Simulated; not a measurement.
# The vacancy V_Cs in CsHgF3 (Pm-3m) at charge −1

Wanted: the geometry of V_Cs at charge −1 in CsHgF3 (Pm-3m), and the states that it brings. We take a cell of 40 host atoms with 1 Cs taken out.

Main program and level: unnamed code; plane-wave PAW DFT, PBEsol; relaxation and single points of a defect supercell at fixed charge in a uniform background.

**1. Starting point**

The cell holds 39 atoms: 7 Cs, 8 Hg and 24 F. Cell: a = 9.143 Å, b = 9.143 Å, c = 9.143 Å, α = 90.0°, β = 90.0°, γ = 90.0°. It derives from CsHgF3 (space group Pm-3m). Nearest the centre at fractional (0.500, 0.500, 0.500): F39 at 3.23 Å, F28 at 3.23 Å, F35 at 3.23 Å, F29 at 3.23 Å, F19 at 3.23 Å, F20 at 3.23 Å, F15 at 3.23 Å, F9 at 3.23 Å. The cell carries charge −1.

Known beforehand: the electronic dielectric constant, 3.33, and the static one, 15.26, computed on the host (DFPT, PBEsol).

The cell's shortest repeat is 9.1 Å.

**2. Geometry, PBEsol**

Each atom starts 0.08 Å or so off its site in a random direction: a symmetric start keeps its symmetry, and would miss off-centre moves and Jahn–Teller distortions. Forces are taken at the zone centre alone. The cell holds 1 electron more than the neutral one, with a uniform background that keeps it neutral on the whole.

qm1.relax/input.yaml

```yaml
crystal:
  lattice:
    - [9.1429157, 0.0, 0.0]
    - [0.0, 9.1429157, 0.0]
    - [0.0, 0.0, 9.1429157]
  atoms:
    - { symbol: Cs, position: [0.0, 0.0, 0.0] }
    - { symbol: Hg, position: [0.25, 0.25, 0.25] }
    - { symbol: F, position: [0.0, 0.25, 0.25] }
    - { symbol: F, position: [0.25, 0.25, 0.0] }
    - { symbol: F, position: [0.25, 0.0, 0.25] }
    - { symbol: Cs, position: [0.0, 0.0, 0.5] }
    - { symbol: Hg, position: [0.25, 0.25, 0.75] }
    - { symbol: F, position: [0.0, 0.25, 0.75] }
    - { symbol: F, position: [0.25, 0.25, 0.5] }
    - { symbol: F, position: [0.25, 0.0, 0.75] }
    - { symbol: Cs, position: [0.0, 0.5, 0.0] }
    - { symbol: Hg, position: [0.25, 0.75, 0.25] }
    - { symbol: F, position: [0.0, 0.75, 0.25] }
    - { symbol: F, position: [0.25, 0.75, 0.0] }
    - { symbol: F, position: [0.25, 0.5, 0.25] }
    - { symbol: Cs, position: [0.0, 0.5, 0.5] }
    - { symbol: Hg, position: [0.25, 0.75, 0.75] }
    - { symbol: F, position: [0.0, 0.75, 0.75] }
    - { symbol: F, position: [0.25, 0.75, 0.5] }
    - { symbol: F, position: [0.25, 0.5, 0.75] }
    - { symbol: Cs, position: [0.5, 0.0, 0.0] }
    - { symbol: Hg, position: [0.75, 0.25, 0.25] }
    - { symbol: F, position: [0.5, 0.25, 0.25] }
    - { symbol: F, position: [0.75, 0.25, 0.0] }
    - { symbol: F, position: [0.75, 0.0, 0.25] }
    - { symbol: Cs, position: [0.5, 0.0, 0.5] }
    - { symbol: Hg, position: [0.75, 0.25, 0.75] }
    - { symbol: F, position: [0.5, 0.25, 0.75] }
    - { symbol: F, position: [0.75, 0.25, 0.5] }
    - { symbol: F, position: [0.75, 0.0, 0.75] }
    - { symbol: Cs, position: [0.5, 0.5, 0.0] }
    - { symbol: Hg, position: [0.75, 0.75, 0.25] }
    - { symbol: F, position: [0.5, 0.75, 0.25] }
    - { symbol: F, position: [0.75, 0.75, 0.0] }
    - { symbol: F, position: [0.75, 0.5, 0.25] }
    - { symbol: Hg, position: [0.75, 0.75, 0.75] }
    - { symbol: F, position: [0.5, 0.75, 0.75] }
    - { symbol: F, position: [0.75, 0.75, 0.5] }
    - { symbol: F, position: [0.75, 0.5, 0.75] }
  host:
    repeats: [2, 2, 2]
    atoms:
      - { symbol: Cs, position: [0.0, 0.0, 0.0] }
      - { symbol: Hg, position: [0.5, 0.5, 0.5] }
      - { symbol: F, position: [0.0, 0.5, 0.5] }
      - { symbol: F, position: [0.5, 0.5, 0.0] }
      - { symbol: F, position: [0.5, 0.0, 0.5] }
total_charge: -1
basis:
  ecutwfc: 420
  xc_grid: 2
hamiltonian:
  xc: pbesol
kpoints:
  mp_grid: { grid: [1, 1, 1] }
scf:
  occupations: { method: fixed }
  max_iter: 60
output:
  forces: true
  charged_corrections:
    epsilon: 3.33
    static_epsilon: 15.26
    defect_position: [0.5, 0.5, 0.5]
relax:
  f_tol: 0.01
  max_steps: 80
  random_displacement: { amplitude: 0.08, seed: 7922 }
checkpoint:
  write: "../qm1.relax.run"
  compress: false
  write_wavefunctions: true
  write_every: 100000
```

On the command line:

```console
> dft run input.yaml --threads 4 --pin off --max-ram 6594MiB --backend cpu --events-out ev --progress --plain --runs-dir out
```

Numbers of over 12 decimals in the logs are rounded to 6 here.

Output:

```text
[... repeated set-up lines and file paths are left out, and long positions are rounded to six places ...]
Engine: dft, aarch64-unknown-linux-gnu
Pseudopotentials: kind: paw
Pseudopotential: Cs, paw, valence charge 9, recommended cutoff 420 eV (normal), Cs.paw
Pseudopotential: Hg, paw, valence charge 20, recommended cutoff 420 eV (normal), Hg.paw
Pseudopotential: F, paw, valence charge 7, recommended cutoff 420 eV (normal), F.paw
Functional definition: PBEsol
  exchange = pbesol_x
  correlation = pbesol_c
Crystal: 39 atoms, lattice volume = 764.283 Å³
Basis set: ecut = 420 eV, 14939 PW (Γ), exchange–correlation on 128×128×128 points (8 copies of the dense FFT grid, shifted against one another)
Bands: 236, of which v1, the nominal top of the filled ones, is band 196 counted from 1 (195 counted from 0)
Symmetry: 1 space group operations
k-points: 1
Non-local potential: Cs, projectors of the file, l = 0: 3, l = 1: 2, l = 2: 2, l = 3: 2
Non-local potential: Hg, projectors of the file, l = 0: 3, l = 1: 2, l = 2: 2, l = 3: 1
Non-local potential: F, projectors of the file, l = 0: 2, l = 1: 2, l = 2: 1
PAW form: soft (Blöchl's): semilocal exchange-correlation on the pseudo side does not see the compensation charge
PAW frozen core: Cs, regenerated for the run's functional, and the local potential with it (the file was generated under x = pbe(κ = 0.804, μ = 0.219515), c = pbe(β = 0.066725))
PAW frozen core: Hg, regenerated for the run's functional, and the local potential with it (the file was generated under x = pbe(κ = 0.804, μ = 0.219515), c = pbe(β = 0.066725))
PAW frozen core: F, regenerated for the run's functional, and the local potential with it (the file was generated under x = pbe(κ = 0.804, μ = 0.219515), c = pbe(β = 0.066725))
PAW one-centre angular grid: Cs, 194 points (default); XC on 64 Gauss nodes
PAW one-centre angular grid: Hg, 590 points (default); XC on 64 Gauss nodes
PAW one-centre angular grid: F, 110 points (default); XC on 64 Gauss nodes
Initial density: superposition of atomic densities (neutral atoms scaled as one to the charged cell's electrons: chi_scale 0, normalization atom), corrected by the library's trained network
Initial wavefunctions: pseudopotential atomic-orbital guess
Functional: x = pbesol(κ = 0.804, μ = 0.123457), c = pbesol(β = 0.046)
SCF iter   1: F=—  HF=-167658.251947 eV  |F-HF|=—  |Δ(HF+E_count)|=         —  Δρ=1.95e-2  dr2=2.01e0  ethr=1.77e-3  ⟨swp⟩=4.0  Hψ=705  notcnv=0  defer=36
preconditioner: auto → Resta (q_TF=auto, 2.441 Å⁻¹)  ε∞=4.1  [insulator: Δε(μ)=0.310 eV  Ē_g=13.779 eV  n_scr=178 (ndim 8)  ℏωp=24.3 eV  f_vac=0.111  ε∞_Penn≈4.1]
SCF iter   2: F=—  HF=-167657.704677 eV  |F-HF|=—  |Δ(HF+E_count)|=   5.47e-1  Δρ=5.00e-3  dr2=1.27e-1  ethr=5.12e-4  ⟨swp⟩=2.0  Hψ=430  notcnv=0  defer=36
SCF iter   3: F=—  HF=-167657.679074 eV  |F-HF|=—  |Δ(HF+E_count)|=   2.56e-2  Δρ=1.44e-3  dr2=1.69e-2  ethr=3.24e-5  ⟨swp⟩=2.0  Hψ=369  notcnv=0  defer=38
SCF iter   4: F=—  HF=-167657.680067 eV  |F-HF|=—  |Δ(HF+E_count)|=   9.93e-4  Δρ=7.03e-4  dr2=3.76e-3  ethr=4.30e-6  ⟨swp⟩=2.0  Hψ=350  notcnv=0  defer=38
SCF iter   5: F=—  HF=-167657.681421 eV  |F-HF|=—  |Δ(HF+E_count)|=   1.35e-3  Δρ=4.43e-4  dr2=1.13e-3  ethr=9.60e-7  ⟨swp⟩=2.0  Hψ=369  notcnv=0  defer=38
SCF iter   6: F=—  HF=-167657.683126 eV  |F-HF|=—  |Δ(HF+E_count)|=   1.70e-3  Δρ=8.47e-5  dr2=7.79e-5  ethr=2.88e-7  ⟨swp⟩=2.0  Hψ=398  notcnv=0  defer=36
SCF iter   7: F=—  HF=-167657.683169 eV  |F-HF|=—  |Δ(HF+E_count)|=   4.30e-5  Δρ=5.38e-5  dr2=2.16e-5  ethr=1.99e-8  ⟨swp⟩=2.0  Hψ=352  notcnv=0  defer=35
SCF iter   8: F=—  HF=-167657.683153 eV  |F-HF|=—  |Δ(HF+E_count)|=   1.55e-5  Δρ=3.20e-5  dr2=6.35e-6  ethr=5.50e-9  ⟨swp⟩=2.0  Hψ=367  notcnv=0  defer=36
SCF iter   9: F=-167657.683148 eV  HF=-167657.683149 eV  |F-HF|=7.87e-7  |Δ(HF+E_count)|=   3.85e-6  Δρ=7.28e-6  dr2=5.95e-7  ethr=6.38e-10  ⟨swp⟩=4.0  Hψ=712  notcnv=0
SCF 1 converged in 9 iterations: F = -167657.683148 eV  dr2 = 5.95e-7
  greatest PAW one-centre occupation: 1.000 electrons in one spin orbital (limit 2), on the Hg atom at site 26 (counted from 0), in its partial waves of l = 0
relax step   1: F+E_penalty+E_count = -167657.68314843 eV  Δ(F+E_penalty+E_count) = +0.000e0 eV  max|allowed force component| = 1.312e0 eV/Å  Δτ_max = 0.0000 Å  (9 SCF iters, dr2 threshold 2.50e-6 eV, accepted)
[... the SCF cycles and remarks between the steps are left out from here to the last step ...]
relax step   2: F+E_penalty+E_count = -167658.57327556 eV  Δ(F+E_penalty+E_count) = -8.901e-1 eV  max|allowed force component| = 3.878e-1 eV/Å  Δτ_max = 0.1949 Å  (8 SCF iters, dr2 threshold 1.00e-4 eV, accepted)
relax step   3: F+E_penalty+E_count = -167658.73834429 eV  Δ(F+E_penalty+E_count) = -1.651e-1 eV  max|allowed force component| = 5.537e-1 eV/Å  Δτ_max = 0.2000 Å  (9 SCF iters, dr2 threshold 9.40e-6 eV, accepted)
relax step   4: F+E_penalty+E_count = -167658.84657818 eV  Δ(F+E_penalty+E_count) = -1.082e-1 eV  max|allowed force component| = 9.899e-2 eV/Å  Δτ_max = 0.0890 Å  (7 SCF iters, dr2 threshold 2.68e-5 eV, accepted)
relax step   5: F+E_penalty+E_count = -167658.83966877 eV  Δ(F+E_penalty+E_count) = +6.909e-3 eV  max|allowed force component| = 4.001e-1 eV/Å  Δτ_max = 0.0941 Å  (8 SCF iters, dr2 threshold 6.12e-7 eV, rejected (line search))
relax step   6: F+E_penalty+E_count = -167658.85907987 eV  Δ(F+E_penalty+E_count) = -1.250e-2 eV  max|allowed force component| = 3.802e-2 eV/Å  Δτ_max = 0.0454 Å  (9 SCF iters, accepted)
relax step   7: F+E_penalty+E_count = -167658.85780197 eV  Δ(F+E_penalty+E_count) = +1.278e-3 eV  max|allowed force component| = 3.579e-2 eV/Å  Δτ_max = 0.1000 Å  (9 SCF iters, rejected (line search))
relax step   8: F+E_penalty+E_count = -167658.86133439 eV  Δ(F+E_penalty+E_count) = -2.255e-3 eV  max|allowed force component| = 1.290e-2 eV/Å  Δτ_max = 0.0441 Å  (8 SCF iters, accepted)
relax step   9: F+E_penalty+E_count = -167658.86168750 eV  Δ(F+E_penalty+E_count) = -3.531e-4 eV  max|allowed force component| = 1.338e-2 eV/Å  Δτ_max = 0.0128 Å  (7 SCF iters, accepted)
relax step  10: F+E_penalty+E_count = -167658.86196905 eV  Δ(F+E_penalty+E_count) = -2.816e-4 eV  max|allowed force component| = 8.536e-3 eV/Å  Δτ_max = 0.0097 Å  (7 SCF iters, accepted)
relax step  11: F+E_penalty+E_count = -167658.86216227 eV  Δ(F+E_penalty+E_count) = -1.932e-4 eV  max|allowed force component| = 6.157e-3 eV/Å  Δτ_max = 0.0126 Å  (7 SCF iters, accepted)
[...]
SCF iter   4: F=—  HF=-167658.861161 eV  |F-HF|=—  |Δ(HF+E_count)|=   1.18e-4  Δρ=5.12e-5  dr2=7.86e-6  ethr=4.08e-8  ⟨swp⟩=2.0  Hψ=367  notcnv=0  defer=33
SCF iter   5: F=—  HF=-167658.862411 eV  |F-HF|=—  |Δ(HF+E_count)|=   1.25e-3  Δρ=1.52e-5  dr2=1.57e-6  ethr=2.01e-9  ⟨swp⟩=2.0  Hψ=391  notcnv=0  defer=33
SCF iter   6: F=—  HF=-167658.862412 eV  |F-HF|=—  |Δ(HF+E_count)|=   8.80e-8  Δρ=1.11e-5  dr2=7.04e-7  ethr=4.01e-10  ⟨swp⟩=2.0  Hψ=367  notcnv=0  defer=33
SCF iter   7: F=-167658.862411 eV  HF=-167658.862411 eV  |F-HF|=2.09e-8  |Δ(HF+E_count)|=   8.19e-8  Δρ=3.41e-6  dr2=6.03e-8  ethr=2.55e-11  ⟨swp⟩=2.0  Hψ=794  notcnv=0
SCF 13 converged in 7 iterations: F = -167658.862411 eV  dr2 = 6.03e-8
relax step  13: F+E_penalty+E_count = -167658.86241148 eV  Δ(F+E_penalty+E_count) = -1.559e-4 eV  max|allowed force component| = 7.506e-3 eV/Å  Δτ_max = 0.0072 Å  (7 SCF iters, accepted)
NSCF: frozen V_eff on 1 k-points
the band table was solved once a step of the walk had ended and its energy, with any forces and stress, was formed, with the checks that follow a solve (963 applications of the Hamiltonian). They found nothing against the state; [...]
SCF converged after 7 iterations
Free energy (F): -167658.862411 eV
Harris-Foulkes:  -167658.862411 eV  (|F-HF|=2.09e-8)
Internal energy: -167658.862411 eV  (E = F + TS)
E sigma→0 (E₀):  -167658.862411 eV
Fermi energy:    5.039107 eV
--- Per-component energies (eV) ---
  E_band       = -5075.183232
  E_kinetic    = 10756.269678
  E_local      = -47740.466475  (includes V_loc(G=0)·N_el)
  E_nonlocal   = 2633.413936
  E_hartree    = 19971.534064
  E_xc         = -4840.602687
  E_vxc        = -5400.812761  (∫ρ·V_xc dr)
  E_paw        = -117935.011757  (= ΣΔE_a)
  E_vpaw       = -5266.713265  (= ΣTr[D̂ρ^β])
  E_aug_tail   = 0.055477  (compensation charges beyond the density's cutoff)
  E_ewald      = -30508.711601
  E_core_change = 4.656954  (= ΣΔE_core)
  E_smearing   = -0.000000  (= −TS)
  E_closure    = 0.000000  (closes the sum)
  E_deformation_potential = -13.181267  (in the stress; not in F)
  Σ components = -167658.862411   (vs F -167658.862411, Δ=0.00e0)
--- Forces (eV/Å), atoms counted from 1 ---
  atom   1  Cs    -0.00149731     0.00139633    -0.00190920
  atom   2  Hg     0.00159032     0.00305757     0.00214065
  atom   3  F      0.00036902    -0.00046386     0.00153235
  atom   4  F     -0.00269239    -0.00112896     0.00238983
  atom   5  F     -0.00114121     0.00143445    -0.00071619
  atom   6  Cs    -0.00178794     0.00012180     0.00219903
  atom   7  Hg     0.00047917     0.00270272    -0.00278054
  atom   8  F      0.00366465     0.00087716    -0.00018707
  atom   9  F     -0.00071065     0.00018385    -0.00249139
  atom  10  F     -0.00192856    -0.00501301     0.00063734
  atom  11  Cs    -0.00086842     0.00043808    -0.00076307
  atom  12  Hg     0.00451804    -0.00505397     0.00218629
  atom  13  F      0.00106102    -0.00046718     0.00119950
  atom  14  F     -0.00059138    -0.00057374     0.00054953
  atom  15  F     -0.00049000     0.00094855    -0.00038514
  atom  16  Cs     0.00110238    -0.00102097     0.00025584
  atom  17  Hg    -0.00470422     0.00082609     0.00135671
  atom  18  F      0.00519248    -0.00162794    -0.00039942
  atom  19  F      0.00012146     0.00045581    -0.00307484
  atom  20  F      0.00087119     0.00055559     0.00008905
  atom  21  Cs     0.00166396    -0.00030152    -0.00032154
  atom  22  Hg    -0.00372071     0.00165618     0.00406672
  atom  23  F      0.00229512     0.00225849    -0.00145110
  atom  24  F      0.00164654    -0.00004071    -0.00454591
  atom  25  F      0.00154518     0.00388176    -0.00038975
  atom  26  Cs     0.00159877     0.00008372     0.00199390
  atom  27  Hg    -0.00475253    -0.00382296     0.00040071
  atom  28  F      0.00236708    -0.00136033     0.00100773
  atom  29  F     -0.00106906     0.00033954     0.00046661
  atom  30  F      0.00153949     0.00750750    -0.00032881
  atom  31  Cs     0.00015550    -0.00067832     0.00068883
  atom  32  Hg    -0.00500931     0.00039409    -0.00280644
  atom  33  F      0.00048076    -0.00062472     0.00087232
  atom  34  F      0.00133375    -0.00040633    -0.00258599
  atom  35  F      0.00007853    -0.00446975    -0.00113698
  atom  36  Hg    -0.00135036    -0.00009016    -0.00012645
  atom  37  F     -0.00084902     0.00169134    -0.00192307
  atom  38  F     -0.00088810     0.00080826     0.00399578
  atom  39  F      0.00035184    -0.00439711     0.00024897
  max |Σ_I F_I| component: 7.73e-5 eV/Å
--- Charged-cell corrections in eV (Makov–Payne, q = -1.000 e, ε = 15.260) ---
  F (periodic)     = -167658.862411  (uncorrected; the corrections below are reported, never added to it)
  E_corr1          = +0.146416  (monopole, q²α_M/2εL)
  F Makov-Payne    = -167658.715996  (F + E_corr1; no measured alignment; for a localised charge, not one spread in a band: unchecked)
  no potential alignment in this run, which stands beside a crystal: run the host's input off dft write-host-input, and read the two finished runs by dft place-levels (neither reads a slab, a wire or a sheet, whose cell leaves a vacuum)
--- Band table (eV) ---
  k-point 0: bands = ["-107.9031", "-107.6166", "-107.5778", "-107.5145", [... 228 left out ...] "13.9591", "13.9660", "14.1930", "14.2051"]
--- Relaxed structure (13 steps of the walk, 11 accepted, 0 SCFs on fresh bases) ---
  F+E_penalty+E_count = -167658.86241148 eV   max|allowed force component| = 7.506e-3 eV/Å
  atoms:
    - { symbol: Cs, position: [0.000845, -0.004324, 0.005425] }
    - { symbol: Hg, position: [0.252350, 0.250739, 0.251836] }
    - { symbol: F, position: [0.013536, 0.248841, 0.247983] }
    - { symbol: F, position: [0.253038, 0.248663, -0.010042] }
    - { symbol: F, position: [0.249162, -0.003002, 0.249618] }
    - { symbol: Cs, position: [0.000592, -0.002760, 0.496267] }
    - { symbol: Hg, position: [0.250834, 0.251767, 0.748004] }
    - { symbol: F, position: [-0.024657, 0.246882, 0.751449] }
    - { symbol: F, position: [0.234597, 0.237827, 0.508980] }
    - { symbol: F, position: [0.254009, 0.008916, 0.750891] }
    - { symbol: Cs, position: [0.000457, 0.502004, 0.003591] }
    - { symbol: Hg, position: [0.251954, 0.746948, 0.252986] }
    - { symbol: F, position: [-0.006736, 0.749847, 0.249309] }
    - { symbol: F, position: [0.250198, 0.750201, 0.008197] }
    - { symbol: F, position: [0.237728, 0.500698, 0.237133] }
    - { symbol: Cs, position: [0.000784, 0.502360, 0.496123] }
    - { symbol: Hg, position: [0.252557, 0.747840, 0.749217] }
    - { symbol: F, position: [0.017954, 0.752612, 0.750898] }
    - { symbol: F, position: [0.238009, 0.762135, 0.494388] }
    - { symbol: F, position: [0.233074, 0.491468, 0.762346] }
    - { symbol: Cs, position: [0.499439, -0.002533, 0.002695] }
    - { symbol: Hg, position: [0.748695, 0.250810, 0.252940] }
    - { symbol: F, position: [0.488650, 0.236477, 0.241576] }
    - { symbol: F, position: [0.747409, 0.248852, 0.014460] }
    - { symbol: F, position: [0.750842, -0.001022, 0.249554] }
    - { symbol: Cs, position: [0.499421, -0.004884, 0.495862] }
    - { symbol: Hg, position: [0.747220, 0.250487, 0.749351] }
    - { symbol: F, position: [0.520321, 0.243140, 0.758139] }
    - { symbol: F, position: [0.762956, 0.237157, 0.488713] }
    - { symbol: F, position: [0.746084, -0.012867, 0.750626] }
    - { symbol: Cs, position: [0.499561, 0.502352, 0.006444] }
    - { symbol: Hg, position: [0.748101, 0.747027, 0.252529] }
    - { symbol: F, position: [0.506186, 0.761658, 0.238726] }
    - { symbol: F, position: [0.749935, 0.750690, -0.003848] }
    - { symbol: F, position: [0.763693, 0.499057, 0.238000] }
    - { symbol: Hg, position: [0.748928, 0.746768, 0.748615] }
    - { symbol: F, position: [0.485166, 0.756074, 0.761666] }
    - { symbol: F, position: [0.764874, 0.761099, 0.504382] }
    - { symbol: F, position: [0.764721, 0.509422, 0.763110] }
```

The job ended after 46 s (4 threads of Arm Neoverse V2, shared host; peak memory 0.91 GiB).

Relaxation path:

```tsv
step	energy less that of the first step (eV)	largest force component (eV/Å)
1	0.0000	1.3118
2	-0.8901	0.3878
3	-1.0552	0.5537
4	-1.1634	0.0990
5	-1.1565	0.4001
6	-1.1759	0.0380
7	-1.1747	0.0358
8	-1.1782	0.0129
9	-1.1785	0.0134
10	-1.1788	0.0085
11	-1.1790	0.0062
12	-1.1791	0.0066
13	-1.1793	0.0075
```

Relaxation steps 5, 7 were tried and not accepted.

The atoms that moved most (Å, from the sites as typed, ahead of the random displacement, the mean shift of all atoms taken out):

```tsv
atom	dx	dy	dz	length
F8	-0.226	-0.021	0.009	0.227
F28	0.185	-0.056	0.070	0.206
F20	-0.155	-0.071	0.109	0.202
F39	0.134	0.093	0.116	0.200
F29	0.118	-0.110	-0.107	0.194
F9	-0.141	-0.104	0.078	0.192
F37	-0.136	0.063	0.102	0.182
F38	0.135	0.109	0.036	0.177
```

The relaxed structure:

```xyz
39
Lattice="9.1429 0.0000 0.0000 0.0000 9.1429 0.0000 0.0000 0.0000 9.1429" Properties=species:S:1:pos:R:3 pbc="T T T"
Cs    0.0077   -0.0395    0.0496
Hg    2.3072    2.2925    2.3025
F     0.1238    2.2751    2.2673
F     2.3135    2.2735   -0.0918
F     2.2781   -0.0274    2.2822
Cs    0.0054   -0.0252    4.5373
Hg    2.2934    2.3019    6.8389
F    -0.2254    2.2572    6.8704
F     2.1449    2.1744    4.6536
F     2.3224    0.0815    6.8653
Cs    0.0042    4.5898    0.0328
Hg    2.3036    6.8293    2.3130
F    -0.0616    6.8558    2.2794
F     2.2875    6.8590    0.0749
F     2.1735    4.5778    2.1681
Cs    0.0072    4.5930    4.5360
Hg    2.3091    6.8374    6.8500
F     0.1641    6.8811    6.8654
F     2.1761    6.9681    4.5201
F     2.1310    4.4935    6.9701
Cs    4.5663   -0.0232    0.0246
Hg    6.8453    2.2931    2.3126
F     4.4677    2.1621    2.2087
F     6.8335    2.2752    0.1322
F     6.8649   -0.0093    2.2817
Cs    4.5662   -0.0447    4.5336
Hg    6.8318    2.2902    6.8513
F     4.7572    2.2230    6.9316
F     6.9756    2.1683    4.4683
F     6.8214   -0.1176    6.8629
Cs    4.5674    4.5930    0.0589
Hg    6.8398    6.8300    2.3089
F     4.6280    6.9638    2.1827
F     6.8566    6.8635   -0.0352
F     6.9824    4.5628    2.1760
Hg    6.8474    6.8276    6.8445
F     4.4358    6.9127    6.9638
F     6.9932    6.9587    4.6115
F     6.9918    4.6576    6.9770
```

The largest force component ends at 0.0075 eV/Å, within the tolerance of 0.01 eV/Å. The energy fell by 1.18 eV, counted from the randomly displaced start.

The atoms nearest to the centre after the run:

```tsv
atom	distance (Å)
F28	3.335
F37	3.350
F23	3.376
F33	3.381
F19	3.389
F15	3.395
F35	3.399
F38	3.401
F29	3.401
F9	3.412
F39	3.414
F20	3.423
```

[end of part 1 of 2]

[Logs are printed without paths, hosts, clocks, repeated set-up lines and the standing remarks that a program may print on its own settings, such as how far it seeks lower states.]

[Hosts, paths, dates, database ids (printed as entryN), source tags and the programs' standing remarks are cut or masked in the printed files.]

[A defect's name tells the site on which it was built; relaxed atoms can leave that site.]

[For some hosts the program warned that the k-mesh of the response run may be too coarse for force constants and the static dielectric constant; such warnings are not shown here.]
